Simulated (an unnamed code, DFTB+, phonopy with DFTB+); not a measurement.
## TlCl (Pm-3m): a ladder of cost for phonons

Aim: how near do cheap force models come to DFT for the phonons of TlCl (Pm-3m)?

Main program and level: unnamed code; DFT PBE, scalar-relativistic, plane waves, PAW (first level).

The database entry behind the starting cell differs from later determinations by our own check (0.1 to 0.3 % short, probably kX units), so it need not match the best structure at ambient conditions.

### Step 1. The structure

It takes space group Pm-3m (No. 221, cubic). The conventional cell has a = 3.834 Å, b = 3.834 Å, c = 3.834 Å, α = 90.00°, β = 90.00°, γ = 90.00°. Nearest to Tl lie 8 Cl at 3.32 Å. Nearest to Cl lie 8 Tl at 3.32 Å. Farther neighbours and most contacts between anions are not listed.

As a file:

```cif
data_structure
_symmetry_space_group_name_H-M 'P 1'
_symmetry_Int_Tables_number 1
_cell_length_a 3.8340
_cell_length_b 3.8340
_cell_length_c 3.8340
_cell_angle_alpha 90.000
_cell_angle_beta 90.000
_cell_angle_gamma 90.000
_cell_volume 56.36
loop_
_atom_site_label
_atom_site_type_symbol
_atom_site_fract_x
_atom_site_fract_y
_atom_site_fract_z
_atom_site_occupancy
Tl1 Tl 0.00000 0.00000 0.00000 1
Cl2 Cl 0.50000 0.50000 0.50000 1
```

### Step 2. A probe with smearing

A cheap run with smearing and empty bands tells whether the crystal has a gap, which sets the smearing width and the k meshes later on.

The input, input.yaml:

```yaml
crystal:
  lattice:
    - [3.834, 0.0, 0.0]
    - [0.0, 3.834, 0.0]
    - [0.0, 0.0, 3.834]
  atoms:
    - { symbol: Tl, position: [0.0, 0.0, 0.0] }
    - { symbol: Cl, position: [0.5, 0.5, 0.5] }
kpoints:
  mp_grid: { grid: [6, 6, 6] }
hamiltonian:
  xc: pbe
scf:
  occupations: { method: gaussian, width: 0.1 }
output:
  forces: true
  stress: true
  eigenvalues: true
```

On the command line:

```bash
dft run input.yaml --threads 2 --pin off --max-ram 5120MiB --backend cpu --events-out ev --progress --plain --runs-dir out
```

Numbers of over 12 decimals in the logs are rounded to 6 here.

The log of the run:

```text
Engine: dft, x86_64-unknown-linux-gnu
Pseudopotentials: kind: paw
Pseudopotential: Tl, paw, valence charge 13, recommended cutoff 420 eV (normal), Tl.paw
Pseudopotential: Cl, paw, valence charge 7, recommended cutoff 420 eV (normal), Cl.paw
Functional definition: PBE
  parameter kappa = 0.804
  parameter beta = 0.066725
  exchange = pbe_x(kappa = kappa, mu = beta*pi^2/3)
  correlation = pbe_c(beta = beta)
Crystal: 2 atoms, lattice volume = 56.358 Å³
Basis set: ecut = 420 eV, 1141 PW (Γ), exchange–correlation on 54×54×54 points (8 copies of the dense FFT grid, shifted against one another)
Bands: 14, of which v1, the nominal top of the filled ones, is band 10 counted from 1 (9 counted from 0)
Symmetry: 48 space group operations
Space group: Pm-3m (ITA 221), of the structure as read, at distance tolerance 3.8e-5 Å
k-points: 20 of 216
Non-local potential: Tl, projectors of the file, l = 0: 2, l = 1: 2, l = 2: 2, l = 3: 1
[...]
E_aug_tail   = 0.000124  (compensation charges beyond the density's cutoff)
  E_ewald      = -1435.613851
  E_smearing   = -0.000000  (= −TS)
  E_closure    = -0.000000  (closes the sum)
  Σ components = -12525.598256   (vs F -12525.598256, Δ=0.00e0)
--- Forces (eV/Å), atoms counted from 1 ---
  atom   1  Tl    -0.00000000     0.00000000    -0.00000000
  atom   2  Cl     0.00000000    -0.00000000    -0.00000000
  max |Σ_I F_I| component: 2.86e-30 eV/Å
--- Stress (GPa, compression-positive) ---
        1.293478       0.000000      -0.000000
        0.000000       1.293478       0.000000
        0.000000       0.000000       1.293478
  P = ⅓ Tr σ = 1.2935 GPa (12.935 kbar)
--- Band table (eV; the first three rows and the last of 20) ---
  k-point 0: bands = [... 6 lower, 0.6618, 3.6828, 3.6828, 3.6828, 13.0062, 13.0062, 13.0344, 13.0344]
  k-point 1: bands = [... 6 lower, 0.4206, 3.7847, 3.7847, 3.9116, 10.8558, 12.7132, 12.7132, 13.1716]
  k-point 2: bands = [... 6 lower, -0.0236, 4.0001, 4.0001, 4.5735, 8.5494, 12.0787, 12.0787, 13.6074]
  k-point 19: bands = [... 6 lower, 3.0662, 3.1929, 3.1929, 3.1929, 7.7492, 7.7492, 7.7492, 18.0493]
[key lines of the parts left out:]
SCF converged after 10 iterations
Free energy (F): -12525.598256 eV
Fermi energy:    6.254441 eV
```

The job ended after 0.85 s (2 threads of Intel Xeon Platinum 8488C (Sapphire Rapids), shared host; peak memory 0.35 GiB; 1.4 s of CPU time).

Numbers from this step:

```yaml
pressure: 1.293 GPa
gap_on_the_k_mesh: 2.075 eV
volume_per_atom: 28.18 Å³
```

A gap of 2.1 eV opens on this mesh, so the crystal is taken as an insulator; the start stands at 1.3 GPa.

### Step 3. Relaxing the cell and atoms

Harmonic phonons need atoms free of forces, and the cell at zero pressure is wanted, so the reference level first brings cell and atoms to rest.

input.yaml, the sections that differ from step 2:

```yaml
scf:
  occupations: { method: gaussian, width: 0.02 }
output:
  forces: true
  stress: true
  eigenvalues: true
  write_density: true
  write_potential: true
  elf: true
  volumetric_format: npy
relax:
  adjacent_minimum: "off"
  f_tol: 0.005
  max_steps: 80
  cell: { stress_tol: 0.05 }
# crystal, kpoints, hamiltonian: as in step 2
```

The log of the run:

```text
[...]
Crystal: 2 atoms, lattice volume = 56.358 Å³
Basis set: ecut = 420 eV, 1141 PW (Γ), exchange–correlation on 54×54×54 points (8 copies of the dense FFT grid, shifted against one another)
Bands: 14, of which v1, the nominal top of the filled ones, is band 10 counted from 1 (9 counted from 0)
Symmetry: 48 space group operations
[...]
k-points: 20 of 216
[...]
SCF iter   1: F=—  HF=-12525.599094 eV  |F-HF|=—  |Δ(HF+E_count)|=         —  Δρ=4.58e-4  dr2=9.89e-5  ethr=1.77e-3  ⟨swp⟩=6.5  Hψ=1597  notcnv=0
[...]
SCF iter  10: F=-12525.598256 eV  HF=-12525.598256 eV  |F-HF|=3.64e-12  |Δ(HF+E_count)|=   3.64e-8  Δρ=1.63e-7  dr2=8.60e-12  ethr=5.00e-10  ⟨swp⟩=8.2  Hψ=1492  notcnv=0
SCF 1 converged in 10 iterations: F = -12525.598256 eV  dr2 = 8.60e-12
[...]
relax step   1: F+E_penalty+E_count = -12525.59825601 eV  Δ(F+E_penalty+E_count) = +0.000e0 eV  max|allowed force component| = 2.153e-30 eV/Å  Δτ_max = 0.0000 Å  P = +1.293 GPa  Ω = 56.358 Å³  (10 SCF iters, accepted)
[...]
relax step   2: F+E_penalty+E_count = -12525.60757306 eV  Δ(F+E_penalty+E_count) = -9.317e-3 eV  max|allowed force component| = 1.118e-30 eV/Å  Δτ_max = 0.0000 Å  P = +0.483 GPa  Ω = 58.108 Å³  energy of the carried Pulay correction = -2.516e-4 eV  (5 SCF iters, dr2 threshold 2.00e-7 eV, accepted)
[...]
relax step   4: F+E_penalty+E_count = -12525.60960526 eV  Δ(F+E_penalty+E_count) = -4.003e-4 eV  max|allowed force component| = 1.750e-30 eV/Å  Δτ_max = 0.0000 Å  P = +0.045 GPa  Ω = 59.204 Å³  stress off target by 4.47e-2 GPa  SCF on the basis re-selected at this cell (its energy is not comparable with the rows above)  (6 SCF iters)
basis re-selected at this cell: Δ(F+E_penalty+E_count) = -4.003e-4 eV, ΔP = -0.001 GPa vs the last step (what re-selecting the basis moved, of the pressure what is left beyond the Pulay correction that the steps carried, after the strain that the cell walked since its last selection, with what the two solves' SCF thresholds leave and, on support functions, any second-order correction that the steps lacked; it is no m [...]
SCF converged after 6 iterations
Free energy (F): -12525.609605 eV
[...]
Internal energy: -12525.609605 eV  (E = F + TS)
E sigma→0 (E₀):  -12525.609605 eV
Fermi energy:    5.654945 eV
[...]
--- Stress (GPa, compression-positive) ---
        0.044747      -0.000000       0.000000
       -0.000000       0.044747      -0.000000
        0.000000      -0.000000       0.044747
  P = ⅓ Tr σ = 0.0447 GPa (0.447 kbar)
--- Band table (eV; the first three rows and the last of 20) ---
  k-point 0: bands = [... 6 lower, 0.1198, 3.2493, 3.2493, 3.2493, 12.1918, 12.1918, 12.1918, 12.4704]
  k-point 1: bands = [... 6 lower, -0.0670, 3.3408, 3.3408, 3.4323, 10.1396, 11.9193, 11.9193, 12.6422]
  k-point 2: bands = [... 6 lower, -0.4261, 3.5339, 3.5339, 4.0028, 7.9169, 11.3703, 11.3703, 13.1023]
  k-point 19: bands = [... 6 lower, 2.3519, 2.7773, 2.7773, 2.7773, 7.2696, 7.2696, 7.2696, 17.1321]
--- Relaxed structure (3 steps of the walk, 3 accepted, 1 SCFs on fresh bases) ---
  F+E_penalty+E_count = -12525.60960526 eV   max|allowed force component| = 1.750e-30 eV/Å   (the final SCF, on the basis selected at the relaxed cell)
  cell:  # Å, volume = 59.2041 Å³
    - [3.897481, 0, 0]
    - [0, 3.897481, 0.0]
    - [0, 0.0, 3.897481]
  atoms:
    - { symbol: Tl, position: [0, 0, 0] }
    - { symbol: Cl, position: [0.5, 0.5, 0.5] }
```

Elapsed: 2.5 s, on 2 threads; peak memory 0.38 GiB; 4.4 s of CPU time.

Relaxation path:

| step | energy less that of the first step (eV) | largest force component (eV/Å) | pressure (GPa) | volume (Å³) |
| --- | --- | --- | --- | --- |
| 1 | 0.0000 | 0.0000 | 1.29 | 56.36 |
| 2 | -0.0093 | 0.0000 | 0.48 | 58.11 |
| 3 | -0.0109 | 0.0000 | 0.05 | 59.20 |
| 4* | -0.0113 | 0.0000 | 0.04 | 59.20 |

Relaxation steps marked * repeat the geometry before them on a plane-wave basis chosen anew for their cell, so energy and pressure can jump there.

The run keeps the 48 symmetry operations that it works with, so distortions that break them were not tested.

| conventional cell, symmetrised | before | after | change |
| --- | --- | --- | --- |
| a (Å) | 3.834 | 3.897 | +1.7 % |
| b (Å) | 3.834 | 3.897 | +1.7 % |
| c (Å) | 3.834 | 3.897 | +1.7 % |
| volume (Å³/atom) | 28.18 | 29.60 | +5.0 % |

Final coordinates:

```
Tl Cl
1.0
     3.89748    0.00000    0.00000
     0.00000    3.89748    0.00000
     0.00000    0.00000    3.89748
Tl Cl
1 1
Direct
  0.00000 0.00000 0.00000
  0.50000 0.50000 0.50000
```

Numbers from this step:

```
pressure          : 0.04475 GPa
gap on the k-mesh : 2.193 eV
volume per atom   : 29.60 Å³
```

### Step 4. Tight relaxation

Linear response wants forces and stress near zero, so the relaxation is tightened. Mesh or smearing change with it, which can move the cell a little.

The input, input.yaml:

```yaml
crystal:
  lattice:
    - [3.8974809143, 0.0, 0.0]
    - [0.0, 3.8974809143, 0.0]
    - [0.0, 0.0, 3.8974809143]
  atoms:
    - { symbol: Tl, position: [0.0, 0.0, 0.0] }
    - { symbol: Cl, position: [0.5, 0.5, 0.5] }
kpoints:
  mp_grid: { grid: [8, 8, 8] }
hamiltonian:
  xc: pbe
scf:
  occupations: { method: fixed }
output:
  forces: true
  stress: true
  eigenvalues: true
relax:
  adjacent_minimum: "off"
  f_tol: 0.001
  max_steps: 60
  cell: { stress_tol: 0.01 }
```

The log of the run:

```text
[...]
Crystal: 2 atoms, lattice volume = 59.204 Å³
Basis set: ecut = 420 eV, 1189 PW (Γ), exchange–correlation on 54×54×54 points (8 copies of the dense FFT grid, shifted against one another)
Bands: 14, of which v1, the nominal top of the filled ones, is band 10 counted from 1 (9 counted from 0)
Symmetry: 48 space group operations
[...]
k-points: 35 of 512
[...]
SCF iter   1: F=—  HF=-12525.610708 eV  |F-HF|=—  |Δ(HF+E_count)|=         —  Δρ=5.34e-4  dr2=2.11e-4  ethr=1.77e-3  ⟨swp⟩=4.0  Hψ=2192  notcnv=0  defer=40
[...]
SCF iter   9: F=-12525.609842 eV  HF=-12525.609842 eV  |F-HF|=5.22e-8  |Δ(HF+E_count)|=   1.51e-7  Δρ=7.58e-6  dr2=6.47e-8  ethr=5.00e-10  ⟨swp⟩=5.5  Hψ=2676  notcnv=0
SCF 1 converged in 9 iterations: F = -12525.609842 eV  dr2 = 6.47e-8
[...]
relax step   1: F+E_penalty+E_count = -12525.60984185 eV  Δ(F+E_penalty+E_count) = +0.000e0 eV  max|allowed force component| = 4.930e-31 eV/Å  Δτ_max = 0.0000 Å  P = +0.041 GPa  Ω = 59.204 Å³  (9 SCF iters, dr2 threshold 1.00e-7 eV, accepted)
[...]
relax step   2: F+E_penalty+E_count = -12525.60984462 eV  Δ(F+E_penalty+E_count) = -2.770e-6 eV  max|allowed force component| = 3.155e-30 eV/Å  Δτ_max = 0.0000 Å  P = +0.019 GPa  Ω = 59.262 Å³  energy of the carried Pulay correction = -8.031e-6 eV  (4 SCF iters, dr2 threshold 4.16e-9 eV, accepted)
[...]
relax step   4: F+E_penalty+E_count = -12525.60984881 eV  Δ(F+E_penalty+E_count) = -8.048e-6 eV  max|allowed force component| = 1.479e-30 eV/Å  Δτ_max = 0.0000 Å  P = +0.000 GPa  Ω = 59.312 Å³  stress off target by 2.62e-4 GPa  SCF on the basis re-selected at this cell (its energy is not comparable with the rows above)  (9 SCF iters)
[...]
SCF converged after 9 iterations
Free energy (F): -12525.609849 eV
[...]
Internal energy: -12525.609849 eV  (E = F + TS)
E sigma→0 (E₀):  -12525.609849 eV
Fermi energy:    4.534555 eV
[...]
--- Stress (GPa, compression-positive) ---
        0.000262       0.000000       0.000000
       -0.000000       0.000262       0.000000
        0.000000       0.000000       0.000262
  P = ⅓ Tr σ = 0.0003 GPa (0.003 kbar)
--- Band table (eV; the first three rows and the last of 35) ---
  k-point 0: bands = [... 6 lower, 0.1004, 3.2334, 3.2334, 3.2334, 12.1615, 12.1615, 12.1615, 12.4510]
  k-point 1: bands = [... 6 lower, -0.0085, 3.2864, 3.2864, 3.3341, 10.7051, 12.0033, 12.0033, 12.5485]
  k-point 2: bands = [... 6 lower, -0.2651, 3.4190, 3.4190, 3.6524, 8.9468, 11.6176, 11.6176, 12.8274]
  k-point 34: bands = [... 6 lower, 2.3263, 2.7621, 2.7621, 2.7621, 7.2523, 7.2523, 7.2523, 17.0990]
--- Relaxed structure (3 steps of the walk, 3 accepted, 1 SCFs on fresh bases) ---
[...]
cell:  # Å, volume = 59.3116 Å³
    - [3.899837, 0, 0.0]
    - [0, 3.899837, 0]
    - [0.0, 0, 3.899837]
  atoms:
    - { symbol: Tl, position: [0, 0, 0] }
    - { symbol: Cl, position: [0.500000, 0.500000, 0.500000] }
```

It took 4.7 s on 2 threads; peak memory 0.39 GiB.

Little changed from the start: no atom moved by 0.005 Å and no cell edge by 0.1 %.

Worked out from the results:

* pressure: 2.62e-4 GPa
* gap on the k-mesh: 2.198 eV
* volume per atom: 29.66 Å³

The pressure is down to 2.6e-4 GPa, small enough for phonons.

(Continued in part 2 of 3.)

[Host names and launcher messages were left out of these logs when they were recorded.]

[Logs are printed without paths, hosts, clocks, repeated set-up lines and the standing remarks that a program may print on its own settings, such as how far it seeks lower states.]

[Hosts, paths, dates, database ids (printed as entryN), source tags and the programs' standing remarks are cut or masked in the printed files.]
